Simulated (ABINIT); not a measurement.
**Zero-point renormalisation of the gap of SiC (Moissanite 3C) by perturbation theory**

Wanted: Fan–Migdal and Debye–Waller terms at the band edges of SiC (Moissanite 3C), and their convergence with the wavevector mesh.

Program: ABINIT 10.8.3. Level of theory: DFT PBE, scalar-relativistic, plane waves, PseudoDojo norm-conserving pseudopotentials. Results are calculated unless marked as measured.

This is a report of a sequence of runs, with most program output left out.

## 1. Starting point

The structure is cubic, space group F-43m (No. 216). The conventional cell has a = 4.358 Å, b = 4.358 Å, c = 4.358 Å, α = 90.00°, β = 90.00°, γ = 90.00°. Si has 4 C at 1.89 Å nearest. Nearest to C lie 4 Si at 1.89 Å. Farther neighbours are not listed.

Coordinates:

```cif
data_structure
_symmetry_space_group_name_H-M 'F-43m'
_symmetry_Int_Tables_number 216
_cell_length_a 4.3580
_cell_length_b 4.3580
_cell_length_c 4.3580
_cell_angle_alpha 90.000
_cell_angle_beta 90.000
_cell_angle_gamma 90.000
_cell_volume 82.77
loop_
_atom_site_label
_atom_site_type_symbol
_atom_site_symmetry_multiplicity
_atom_site_Wyckoff_symbol
_atom_site_fract_x
_atom_site_fract_y
_atom_site_fract_z
_atom_site_occupancy
Si1 Si 4 a 0.00000 0.00000 0.00000 1
C1 C 4 d 0.25000 0.25000 0.75000 1
```

## 2. Ground state

The ground state, with its potential written out for the Sternheimer part of the self-energy.

File gs.abi:

```
# ground state
tolvrs 1.0d-16
prtden 1
prtwf 1

# basis, mesh and filling
ecut 41.0
ngkpt 8 8 8
nshiftk 1
shiftk 0.0 0.0 0.0
istwfk *1
occopt 1
nband 4
nstep 100
diemac 9.0
prtebands 0
prtgsr 0

# cell and atoms
acell 3*1.0 Angstrom
rprim 
    -2.179 0.0 2.179
    0.0 2.179 2.179
    -2.179 2.179 0.0
ntypat 2
znucl 14 6
natom 2
typat 1 2
xred 
    0.0 0.0 0.0
    0.25 0.25 0.25
pp_dirpath "./pseudo"
pseudos "Si.upf, C.upf"

prtpot 1
```

Command:

```sh
OMP_NUM_THREADS=1 mpirun -n 5 abinit gs.abi > gs.log
```

Run time: 7.7 s. Hardware: 5 MPI ranks of Intel Xeon at 2.80GHz (Skylake/Cascade Lake), shared host; peak memory 0.08 GiB; 34 s of CPU time.

This step gave:

```yaml
free_energy: -279.4587 eV
volume_per_atom: 10.35 Å³
pressure: 3.236 GPa
```

At 3.2 GPa the cell is away from the equilibrium volume of this level: left free, it would expand.

## 3. Phonons and first-order potentials

Phonons and first-order potentials on the 4×4×4 mesh, with the field response for the long-range dipole terms.

File dfpt.abi:

```
ndtset 9

# common to the responses
getwfk_filepath "gso_WFK"
nqpt 1
kptopt 3
rfphon 1
rfatpol 1 2
rfdir 1 1 1
tolvrs 1.0d-08
prtpot 1
prtwf 0
prepgkk 0

# d/dk
qpt1 0.0 0.0 0.0
kptopt1 2
rfphon1 0
rfelfd1 2
iscf1 -3
tolvrs1 0.0
tolwfr1 1.0d-18
prtwf1 1
prtpot1 0

# zone centre: displacements and field
qpt2 0.0 0.0 0.0
kptopt2 2
rfelfd2 3
getddk2 1

# the other wavevectors
qpt3 0.25 0.0 0.0
qpt4 0.5 0.0 0.0
qpt5 0.25 0.25 0.0
qpt6 0.5 0.25 0.0
qpt7 -0.25 0.25 0.0
qpt8 0.5 0.5 0.0
qpt9 -0.25 0.5 0.25
getwfq_filepath3 "gso_WFK"
getwfq_filepath4 "gso_WFK"
getwfq_filepath5 "gso_WFK"
getwfq_filepath6 "gso_WFK"
getwfq_filepath7 "gso_WFK"
getwfq_filepath8 "gso_WFK"
getwfq_filepath9 "gso_WFK"

# basis, mesh and filling
ecut 41.0
ngkpt 8 8 8
nshiftk 1
shiftk 0.0 0.0 0.0
istwfk *1
occopt 1
nband 4
nstep 100
diemac 9.0
prtebands 0
prtgsr 0

# cell and atoms
acell 3*1.0 Angstrom
rprim 
    -2.179 0.0 2.179
    0.0 2.179 2.179
    -2.179 2.179 0.0
ntypat 2
znucl 14 6
natom 2
typat 1 2
xred 
    0.0 0.0 0.0
    0.25 0.25 0.25
pp_dirpath "./pseudo"
pseudos "Si.upf, C.upf"
```

Command:

```sh
OMP_NUM_THREADS=1 mpirun -n 5 abinit dfpt.abi > dfpt.log
```

Wall time 25 min (5 MPI ranks); peak memory 0.14 GiB.

ε∞:

```
7.06 0.00 0.00
0.00 7.06 0.00
0.00 0.00 7.06
```

The ε∞ is isotropic, 7.06.

## 4. Bands for the sum, k-mesh 4×4×4

The sum over wavevectors needs wavefunctions at k + q, with a few empty bands.

File nscf4_14.abi:

```
# bands on the mesh of the sum
iscf -2
getden_filepath "gso_DEN"
tolwfr 1.0d-16
nbdbuf 4
prtwf 1

# basis, mesh and filling
ecut 41.0
ngkpt 4 4 4
nshiftk 1
shiftk 0.0 0.0 0.0
istwfk *1
occopt 1
nband 18
nstep 100
diemac 9.0
prtebands 0
prtgsr 0

# cell and atoms
acell 3*1.0 Angstrom
rprim 
    -2.179 0.0 2.179
    0.0 2.179 2.179
    -2.179 2.179 0.0
ntypat 2
znucl 14 6
natom 2
typat 1 2
xred 
    0.0 0.0 0.0
    0.25 0.25 0.25
pp_dirpath "./pseudo"
pseudos "Si.upf, C.upf"
```

Command:

```sh
OMP_NUM_THREADS=1 mpirun -n 5 abinit nscf4_14.abi > nscf4_14.log
```

Run time: 7.2 s. Hardware: 5 MPI ranks; peak memory 0.07 GiB.

This step gave:

```yaml
gap_on_the_mesh_of_this_run: 1.362 eV
```

## 5. Self-energy, k-mesh 4×4×4, fine mesh 4×4×4

The Fan–Migdal and Debye–Waller terms at the band edges. High empty bands enter by the Sternheimer equation, and the divergence of polar coupling at the zone centre is integrated analytically.

File eph_q4.abi:

```
# electron-phonon self-energy
optdriver 7
eph_task 4
getddb_filepath "merged_DDB"
getdvdb_filepath "merged_DVDB"
getwfk_filepath "nscf4_14o_WFK"
getpot_filepath "gso_POT"
ddb_ngqpt 4 4 4
eph_ngqpt_fine 4 4 4
eph_stern 1
eph_intmeth 1
zcut 0.01 eV
tmesh 0.0 100.0 9
gw_qprange 0
symsigma 1
eph_frohl_ntheta 12
nfreqsp 241
freqspmax 2.4 eV
prtphdos 0
mixprec 1
boxcutmin 1.1
tolwfr 1.0d-14

# basis, mesh and filling
ecut 41.0
ngkpt 4 4 4
nshiftk 1
shiftk 0.0 0.0 0.0
istwfk *1
occopt 1
nband 14
nstep 100
diemac 9.0
prtebands 0
prtgsr 0

# cell and atoms
acell 3*1.0 Angstrom
rprim 
    -2.179 0.0 2.179
    0.0 2.179 2.179
    -2.179 2.179 0.0
ntypat 2
znucl 14 6
natom 2
typat 1 2
xred 
    0.0 0.0 0.0
    0.25 0.25 0.25
pp_dirpath "./pseudo"
pseudos "Si.upf, C.upf"
```

File mrgddb.in:

```
merged_DDB
merged
8
dfpto_DS2_DDB
dfpto_DS3_DDB
dfpto_DS4_DDB
dfpto_DS5_DDB
dfpto_DS6_DDB
dfpto_DS7_DDB
dfpto_DS8_DDB
dfpto_DS9_DDB
```

File mrgdv.in:

```
merged_DVDB
merged
28
dfpto_DS2_POT1
dfpto_DS2_POT4
dfpto_DS3_POT1
dfpto_DS3_POT2
dfpto_DS3_POT4
dfpto_DS3_POT5
dfpto_DS4_POT1
dfpto_DS4_POT2
dfpto_DS4_POT4
dfpto_DS4_POT5
dfpto_DS5_POT1
dfpto_DS5_POT4
dfpto_DS6_POT1
dfpto_DS6_POT2
dfpto_DS6_POT3
dfpto_DS6_POT4
dfpto_DS6_POT5
dfpto_DS6_POT6
dfpto_DS7_POT1
dfpto_DS7_POT3
dfpto_DS7_POT4
dfpto_DS7_POT6
dfpto_DS8_POT1
dfpto_DS8_POT4
dfpto_DS9_POT1
dfpto_DS9_POT2
dfpto_DS9_POT4
dfpto_DS9_POT5
```

Command:

```sh
OMP_NUM_THREADS=1 mpirun -n 5 abinit eph_q4.abi > eph_q4.log
```

Run time: 7.2 s. Hardware: 5 MPI ranks; peak memory 0.08 GiB; 33 s of CPU time.

Bands 1 to 4 are filled; E_QP and Z are left blank where the level sits near a pole and the linearised equation fails. Self energy, by row:

| T (K) | k1 | k2 | k3 | band | E_KS (eV) | E_QP (eV) | E_QP - E_KS (eV) | Re Sigma(E_KS) (eV) | Im Sigma(E_KS) (eV) | Z | Fan-Migdal (eV) | Debye-Waller (eV) |
| --- | --- | --- | --- | --- | --- | --- | --- | --- | --- | --- | --- | --- |
| 0 | 0 | 0 | 0 | 2 | 6.834 | 6.947 | 0.113 | 0.141 | -0.001 | 0.796 | -1.271 | 1.413 |
| 0 | 0 | 0 | 0 | 3 | 6.834 | 6.947 | 0.113 | 0.141 | -0.001 | 0.796 | -1.271 | 1.413 |
| 0 | 0 | 0 | 0 | 4 | 6.834 | 6.947 | 0.113 | 0.141 | -0.001 | 0.796 | -1.271 | 1.413 |
| 0 | 0 | 0 | 0 | 5 | 13.06 | 12.97 | -0.085 | -0.131 | -0.006 | 0.646 | -0.388 | 0.257 |
| 300 | 0 | 0 | 0 | 2 | 6.834 | 6.955 | 0.12 | 0.153 | -0.001 | 0.783 | -1.628 | 1.781 |
| 300 | 0 | 0 | 0 | 3 | 6.834 | 6.955 | 0.12 | 0.153 | -0.001 | 0.783 | -1.628 | 1.781 |
| 300 | 0 | 0 | 0 | 4 | 6.834 | 6.955 | 0.12 | 0.153 | -0.001 | 0.783 | -1.628 | 1.781 |
| 300 | 0 | 0 | 0 | 5 | 13.06 | 12.96 | -0.094 | -0.155 | -0.008 | 0.607 | -0.48 | 0.325 |
| 600 | 0 | 0 | 0 | 2 | 6.834 | 6.973 | 0.139 | 0.191 | -0.001 | 0.727 | -2.508 | 2.699 |
| 600 | 0 | 0 | 0 | 3 | 6.834 | 6.973 | 0.139 | 0.191 | -0.001 | 0.727 | -2.508 | 2.699 |
| 600 | 0 | 0 | 0 | 4 | 6.834 | 6.973 | 0.139 | 0.191 | -0.001 | 0.727 | -2.508 | 2.699 |
| 600 | 0 | 0 | 0 | 5 | 13.06 | - | - | -0.223 | -0.023 | - | -0.717 | 0.494 |
| 0 | 0.5 | 0.5 | 0 | 3 | 3.643 | 3.725 | 0.081 | 0.099 | -0.002 | 0.82 | -0.767 | 0.866 |
| 0 | 0.5 | 0.5 | 0 | 4 | 3.643 | 3.725 | 0.081 | 0.099 | -0.002 | 0.82 | -0.767 | 0.866 |
| 0 | 0.5 | 0.5 | 0 | 5 | 8.196 | 8.105 | -0.092 | -0.139 | -0.005 | 0.662 | -0.207 | 0.069 |
| 300 | 0.5 | 0.5 | 0 | 3 | 3.643 | 3.73 | 0.086 | 0.11 | -0.002 | 0.786 | -0.986 | 1.095 |
| 300 | 0.5 | 0.5 | 0 | 4 | 3.643 | 3.73 | 0.086 | 0.11 | -0.002 | 0.786 | -0.986 | 1.095 |
| 300 | 0.5 | 0.5 | 0 | 5 | 8.196 | 8.105 | -0.092 | -0.144 | -0.006 | 0.638 | -0.239 | 0.096 |
| 600 | 0.5 | 0.5 | 0 | 3 | 3.643 | 3.736 | 0.093 | 0.138 | -0.005 | 0.673 | -1.526 | 1.664 |
| 600 | 0.5 | 0.5 | 0 | 4 | 3.643 | 3.736 | 0.093 | 0.138 | -0.005 | 0.673 | -1.526 | 1.664 |
| 600 | 0.5 | 0.5 | 0 | 5 | 8.196 | 8.108 | -0.088 | -0.159 | -0.008 | 0.553 | -0.315 | 0.155 |

Non-adiabatic Allen-Heine-Cardona theory, fixed cell. The shift of the fundamental gap, on the mass shell by temperature:

| temperature (K) | shift of the fundamental gap, on the mass shell (meV) |
| --- | --- |
| 0 | -280 |
| 100 | -281 |
| 200 | -286 |
| 300 | -297 |
| 400 | -312 |
| 500 | -331 |
| 600 | -350 |
| 700 | -370 |
| 800 | -392 |

## 6. Self-energy, k-mesh 8×8×8, fine mesh 8×8×8

A denser mesh for the sum, with the potentials interpolated from the coarse one.

eph_q8.abi, as its differences from eph_q4.abi of step 5:

```diff
@@ -5,6 +5,6 @@
 getdvdb_filepath "merged_DVDB"
-getwfk_filepath "nscf4_14o_WFK"
+getwfk_filepath "nscf8_14o_WFK"
 getpot_filepath "gso_POT"
 ddb_ngqpt 4 4 4
-eph_ngqpt_fine 4 4 4
+eph_ngqpt_fine 8 8 8
 eph_stern 1
@@ -25,3 +25,3 @@
 ecut 41.0
-ngkpt 4 4 4
+ngkpt 8 8 8
 nshiftk 1
```

Command:

```sh
OMP_NUM_THREADS=1 mpirun -n 5 abinit eph_q8.abi > eph_q8.log
```

Wall time 12 s (5 MPI ranks); peak memory 0.11 GiB.

Bands 1 to 4 are filled; E_QP and Z are left blank where the level sits near a pole and the linearised equation fails. Self energy, by row:

| T (K) | k1 | k2 | k3 | band | E_KS (eV) | E_QP (eV) | E_QP - E_KS (eV) | Re Sigma(E_KS) (eV) | Im Sigma(E_KS) (eV) | Z | Fan-Migdal (eV) | Debye-Waller (eV) |
| --- | --- | --- | --- | --- | --- | --- | --- | --- | --- | --- | --- | --- |
| 0 | 0 | 0 | 0 | 2 | 6.834 | 6.937 | 0.103 | 0.119 | -0.001 | 0.864 | -1.321 | 1.44 |
| 0 | 0 | 0 | 0 | 3 | 6.834 | 6.937 | 0.103 | 0.119 | -0.001 | 0.864 | -1.321 | 1.44 |
| 0 | 0 | 0 | 0 | 4 | 6.834 | 6.937 | 0.103 | 0.119 | -0.001 | 0.864 | -1.321 | 1.44 |
| 0 | 0 | 0 | 0 | 5 | 13.06 | 12.95 | -0.109 | -0.153 | -0.004 | 0.71 | -0.415 | 0.262 |
| 300 | 0 | 0 | 0 | 2 | 6.834 | 6.946 | 0.112 | 0.135 | -0.002 | 0.829 | -1.748 | 1.883 |
| 300 | 0 | 0 | 0 | 3 | 6.834 | 6.946 | 0.112 | 0.135 | -0.002 | 0.829 | -1.748 | 1.883 |
| 300 | 0 | 0 | 0 | 4 | 6.834 | 6.946 | 0.112 | 0.135 | -0.002 | 0.829 | -1.748 | 1.883 |
| 300 | 0 | 0 | 0 | 5 | 13.06 | 12.93 | -0.125 | -0.186 | -0.007 | 0.672 | -0.53 | 0.344 |
| 600 | 0 | 0 | 0 | 2 | 6.834 | 6.965 | 0.13 | 0.186 | -0.004 | 0.701 | -2.713 | 2.899 |
| 600 | 0 | 0 | 0 | 3 | 6.834 | 6.965 | 0.13 | 0.186 | -0.004 | 0.701 | -2.713 | 2.899 |
| 600 | 0 | 0 | 0 | 4 | 6.834 | 6.965 | 0.13 | 0.186 | -0.004 | 0.701 | -2.713 | 2.899 |
| 600 | 0 | 0 | 0 | 5 | 13.06 | 12.88 | -0.181 | -0.271 | -0.021 | 0.668 | -0.801 | 0.531 |
| 0 | 0.5 | 0.5 | 0 | 3 | 3.643 | - | - | 0.029 | -0.039 | - | -0.854 | 0.883 |
| 0 | 0.5 | 0.5 | 0 | 4 | 3.643 | - | - | 0.029 | -0.039 | - | -0.854 | 0.883 |
| 0 | 0.5 | 0.5 | 0 | 5 | 8.196 | 8.125 | -0.071 | -0.078 | -0.001 | 0.914 | -0.149 | 0.071 |
| 300 | 0.5 | 0.5 | 0 | 3 | 3.643 | - | - | 0.031 | -0.044 | - | -1.128 | 1.159 |
| 300 | 0.5 | 0.5 | 0 | 4 | 3.643 | - | - | 0.031 | -0.044 | - | -1.128 | 1.159 |
| 300 | 0.5 | 0.5 | 0 | 5 | 8.196 | 8.12 | -0.077 | -0.085 | -0.001 | 0.903 | -0.187 | 0.102 |
| 600 | 0.5 | 0.5 | 0 | 3 | 3.643 | - | - | 0.04 | -0.059 | - | -1.748 | 1.787 |
| 600 | 0.5 | 0.5 | 0 | 4 | 3.643 | - | - | 0.04 | -0.059 | - | -1.748 | 1.787 |
| 600 | 0.5 | 0.5 | 0 | 5 | 8.196 | 8.105 | -0.092 | -0.106 | -0.002 | 0.865 | -0.274 | 0.168 |

Non-adiabatic Allen-Heine-Cardona theory, fixed cell. The shift of the fundamental gap, on the mass shell by temperature:

| temperature (K) | shift of the fundamental gap, on the mass shell (meV) |
| --- | --- |
| 0 | -197 |
| 100 | -198 |
| 200 | -205 |
| 300 | -220 |
| 400 | -240 |
| 500 | -265 |
| 600 | -292 |
| 700 | -321 |
| 800 | -350 |

On the mass shell the zero-point shift moves by +83 meV from the mesh before.

## 7. Self-energy, k-mesh 16×16×16, fine mesh 16×16×16

eph_q16.abi, as its differences from eph_q8.abi of step 6:

```diff
@@ -5,6 +5,6 @@
 getdvdb_filepath "merged_DVDB"
-getwfk_filepath "nscf8_14o_WFK"
+getwfk_filepath "nscf16_14o_WFK"
 getpot_filepath "gso_POT"
 ddb_ngqpt 4 4 4
-eph_ngqpt_fine 8 8 8
+eph_ngqpt_fine 16 16 16
 eph_stern 1
@@ -25,3 +25,3 @@
 ecut 41.0
-ngkpt 8 8 8
+ngkpt 16 16 16
 nshiftk 1
```

Command:

```sh
OMP_NUM_THREADS=1 mpirun -n 5 abinit eph_q16.abi > eph_q16.log
```

The job ended after 40 s (5 MPI ranks; peak memory 0.15 GiB).

Bands 1 to 4 are filled; E_QP and Z are left blank where the level sits near a pole and the linearised equation fails. Self energy, by row:

| T (K) | k1 | k2 | k3 | band | E_KS (eV) | E_QP (eV) | E_QP - E_KS (eV) | Re Sigma(E_KS) (eV) | Im Sigma(E_KS) (eV) | Z | Fan-Migdal (eV) | Debye-Waller (eV) |
| --- | --- | --- | --- | --- | --- | --- | --- | --- | --- | --- | --- | --- |
| 0 | 0 | 0 | 0 | 2 | 6.834 | 6.927 | 0.092 | 0.112 | -0.002 | 0.823 | -1.336 | 1.448 |
| 0 | 0 | 0 | 0 | 3 | 6.834 | 6.927 | 0.092 | 0.112 | -0.002 | 0.823 | -1.336 | 1.448 |
| 0 | 0 | 0 | 0 | 4 | 6.834 | 6.927 | 0.092 | 0.112 | -0.002 | 0.823 | -1.336 | 1.448 |
| 0 | 0 | 0 | 0 | 5 | 13.06 | - | - | -0.141 | -0.088 | - | -0.404 | 0.263 |
| 300 | 0 | 0 | 0 | 2 | 6.834 | 6.942 | 0.108 | 0.13 | -0.005 | 0.833 | -1.816 | 1.946 |
| 300 | 0 | 0 | 0 | 3 | 6.834 | 6.942 | 0.108 | 0.13 | -0.005 | 0.833 | -1.816 | 1.946 |
| 300 | 0 | 0 | 0 | 4 | 6.834 | 6.942 | 0.108 | 0.13 | -0.005 | 0.833 | -1.816 | 1.946 |
| 300 | 0 | 0 | 0 | 5 | 13.06 | - | - | -0.17 | -0.112 | - | -0.525 | 0.355 |
| 600 | 0 | 0 | 0 | 2 | 6.834 | 6.974 | 0.139 | 0.176 | -0.013 | 0.791 | -2.847 | 3.023 |
| 600 | 0 | 0 | 0 | 3 | 6.834 | 6.974 | 0.139 | 0.176 | -0.013 | 0.791 | -2.847 | 3.023 |
| 600 | 0 | 0 | 0 | 4 | 6.834 | 6.974 | 0.139 | 0.176 | -0.013 | 0.791 | -2.847 | 3.023 |
| 600 | 0 | 0 | 0 | 5 | 13.06 | - | - | -0.243 | -0.166 | - | -0.796 | 0.553 |
| 0 | 0.5 | 0.5 | 0 | 3 | 3.643 | 3.656 | 0.012 | 0.019 | -0.063 | 0.653 | -0.87 | 0.888 |
| 0 | 0.5 | 0.5 | 0 | 4 | 3.643 | 3.656 | 0.012 | 0.019 | -0.063 | 0.653 | -0.87 | 0.888 |
| 0 | 0.5 | 0.5 | 0 | 5 | 8.196 | 8.137 | -0.06 | -0.064 | -0.001 | 0.941 | -0.135 | 0.071 |
| 300 | 0.5 | 0.5 | 0 | 3 | 3.643 | 3.655 | 0.012 | 0.019 | -0.07 | 0.623 | -1.178 | 1.197 |
| 300 | 0.5 | 0.5 | 0 | 4 | 3.643 | 3.655 | 0.012 | 0.019 | -0.07 | 0.623 | -1.178 | 1.197 |
| 300 | 0.5 | 0.5 | 0 | 5 | 8.196 | 8.13 | -0.066 | -0.071 | -0.001 | 0.93 | -0.177 | 0.106 |
| 600 | 0.5 | 0.5 | 0 | 3 | 3.643 | 3.655 | 0.012 | 0.023 | -0.092 | 0.505 | -1.841 | 1.864 |
| 600 | 0.5 | 0.5 | 0 | 4 | 3.643 | 3.655 | 0.012 | 0.023 | -0.092 | 0.505 | -1.841 | 1.864 |
| 600 | 0.5 | 0.5 | 0 | 5 | 8.196 | 8.111 | -0.086 | -0.096 | -0.001 | 0.889 | -0.272 | 0.175 |

Non-adiabatic Allen-Heine-Cardona theory, fixed cell. The shift of the fundamental gap, on the mass shell by temperature:

| temperature (K) | shift of the fundamental gap, on the mass shell (meV) |
| --- | --- |
| 0 | -176 |
| 100 | -177 |
| 200 | -185 |
| 300 | -201 |
| 400 | -221 |
| 500 | -246 |
| 600 | -272 |
| 700 | -301 |
| 800 | -331 |

On the mass shell the zero-point shift moves by +21 meV from the mesh before.

## 8. Bands for the sum, k-mesh 24×24×24

The geometry of step 4 again, with the k-mesh changed.

nscf24_14.abi, as its differences from nscf4_14.abi of step 4:

```diff
@@ -9,3 +9,3 @@
 ecut 41.0
-ngkpt 4 4 4
+ngkpt 24 24 24
 nshiftk 1
```

The mesh is denser.

Command:

```sh
OMP_NUM_THREADS=1 mpirun -n 5 abinit nscf24_14.abi > nscf24_14.log
```

Wall time 2.5 min (5 MPI ranks); peak memory 0.12 GiB; 12 min of CPU time.

## 9. The electron–phonon self-energy, k-mesh 24×24×24, fine mesh 24×24×24

eph_q24.abi, as its differences from eph_q16.abi of step 7:

```diff
@@ -5,6 +5,6 @@
 getdvdb_filepath "merged_DVDB"
-getwfk_filepath "nscf16_14o_WFK"
+getwfk_filepath "nscf24_14o_WFK"
 getpot_filepath "gso_POT"
 ddb_ngqpt 4 4 4
-eph_ngqpt_fine 16 16 16
+eph_ngqpt_fine 24 24 24
 eph_stern 1
@@ -25,3 +25,3 @@
 ecut 41.0
-ngkpt 16 16 16
+ngkpt 24 24 24
 nshiftk 1
```

Command:

```sh
OMP_NUM_THREADS=1 mpirun -n 5 abinit eph_q24.abi > eph_q24.log
```

Wall time 1.9 min (5 MPI ranks); peak memory 0.26 GiB; 9.4 min of CPU time.

Bands 1 to 4 are filled; E_QP and Z are left blank where the level sits near a pole and the linearised equation fails. Self energy, by row:

| T (K) | k1 | k2 | k3 | band | E_KS (eV) | E_QP (eV) | E_QP - E_KS (eV) | Re Sigma(E_KS) (eV) | Im Sigma(E_KS) (eV) | Z | Fan-Migdal (eV) | Debye-Waller (eV) |
| --- | --- | --- | --- | --- | --- | --- | --- | --- | --- | --- | --- | --- |
| 0 | 0 | 0 | 0 | 2 | 6.834 | 6.924 | 0.089 | 0.111 | -0.003 | 0.803 | -1.339 | 1.45 |
| 0 | 0 | 0 | 0 | 3 | 6.834 | 6.924 | 0.089 | 0.111 | -0.003 | 0.803 | -1.339 | 1.45 |
| 0 | 0 | 0 | 0 | 4 | 6.834 | 6.924 | 0.089 | 0.111 | -0.003 | 0.803 | -1.339 | 1.45 |
| 0 | 0 | 0 | 0 | 5 | 13.06 | 12.96 | -0.094 | -0.14 | -0.049 | 0.67 | -0.404 | 0.264 |
| 300 | 0 | 0 | 0 | 2 | 6.834 | 6.936 | 0.101 | 0.129 | -0.006 | 0.781 | -1.838 | 1.967 |
| 300 | 0 | 0 | 0 | 3 | 6.834 | 6.936 | 0.101 | 0.129 | -0.006 | 0.781 | -1.838 | 1.967 |
| 300 | 0 | 0 | 0 | 4 | 6.834 | 6.936 | 0.101 | 0.129 | -0.006 | 0.781 | -1.838 | 1.967 |
| 300 | 0 | 0 | 0 | 5 | 13.06 | 12.96 | -0.097 | -0.172 | -0.065 | 0.564 | -0.531 | 0.359 |
| 600 | 0 | 0 | 0 | 2 | 6.834 | 6.956 | 0.121 | 0.178 | -0.017 | 0.682 | -2.888 | 3.066 |
| 600 | 0 | 0 | 0 | 3 | 6.834 | 6.956 | 0.121 | 0.178 | -0.017 | 0.682 | -2.888 | 3.066 |
| 600 | 0 | 0 | 0 | 4 | 6.834 | 6.956 | 0.121 | 0.178 | -0.017 | 0.682 | -2.888 | 3.066 |
| 600 | 0 | 0 | 0 | 5 | 13.06 | - | - | -0.25 | -0.106 | - | -0.811 | 0.561 |
| 0 | 0.5 | 0.5 | 0 | 3 | 3.643 | - | - | 0.033 | -0.069 | - | -0.856 | 0.889 |
| 0 | 0.5 | 0.5 | 0 | 4 | 3.643 | - | - | 0.033 | -0.069 | - | -0.856 | 0.889 |
| 0 | 0.5 | 0.5 | 0 | 5 | 8.196 | 8.139 | -0.057 | -0.061 | -0.001 | 0.926 | -0.133 | 0.071 |
| 300 | 0.5 | 0.5 | 0 | 3 | 3.643 | - | - | 0.035 | -0.083 | - | -1.176 | 1.21 |
| 300 | 0.5 | 0.5 | 0 | 4 | 3.643 | - | - | 0.035 | -0.083 | - | -1.176 | 1.21 |
| 300 | 0.5 | 0.5 | 0 | 5 | 8.196 | 8.133 | -0.064 | -0.07 | -0.001 | 0.906 | -0.177 | 0.107 |
| 600 | 0.5 | 0.5 | 0 | 3 | 3.643 | - | - | 0.036 | -0.123 | - | -1.854 | 1.891 |
| 600 | 0.5 | 0.5 | 0 | 4 | 3.643 | - | - | 0.036 | -0.123 | - | -1.854 | 1.891 |
| 600 | 0.5 | 0.5 | 0 | 5 | 8.196 | 8.118 | -0.078 | -0.101 | -0.006 | 0.777 | -0.279 | 0.178 |

Non-adiabatic Allen-Heine-Cardona theory, fixed cell. The shift of the fundamental gap, on the mass shell by temperature:

| temperature (K) | shift of the fundamental gap, on the mass shell (meV) |
| --- | --- |
| 0 | -172 |
| 100 | -175 |
| 200 | -183 |
| 300 | -199 |
| 400 | -222 |
| 500 | -249 |
| 600 | -279 |
| 700 | -311 |
| 800 | -344 |

On the mass shell the zero-point shift moves by +4 meV from the mesh before.

[end of part 1 of 2]

[Launcher and loader lines and one remark on files are left out of these logs.]

[Logs are printed without paths, hosts, clocks, repeated set-up lines and the standing remarks that a program may print on its own settings, such as how far it seeks lower states.]

[Hosts, paths, dates, database ids (printed as entryN), source tags and the programs' standing remarks are cut or masked in the printed files.]
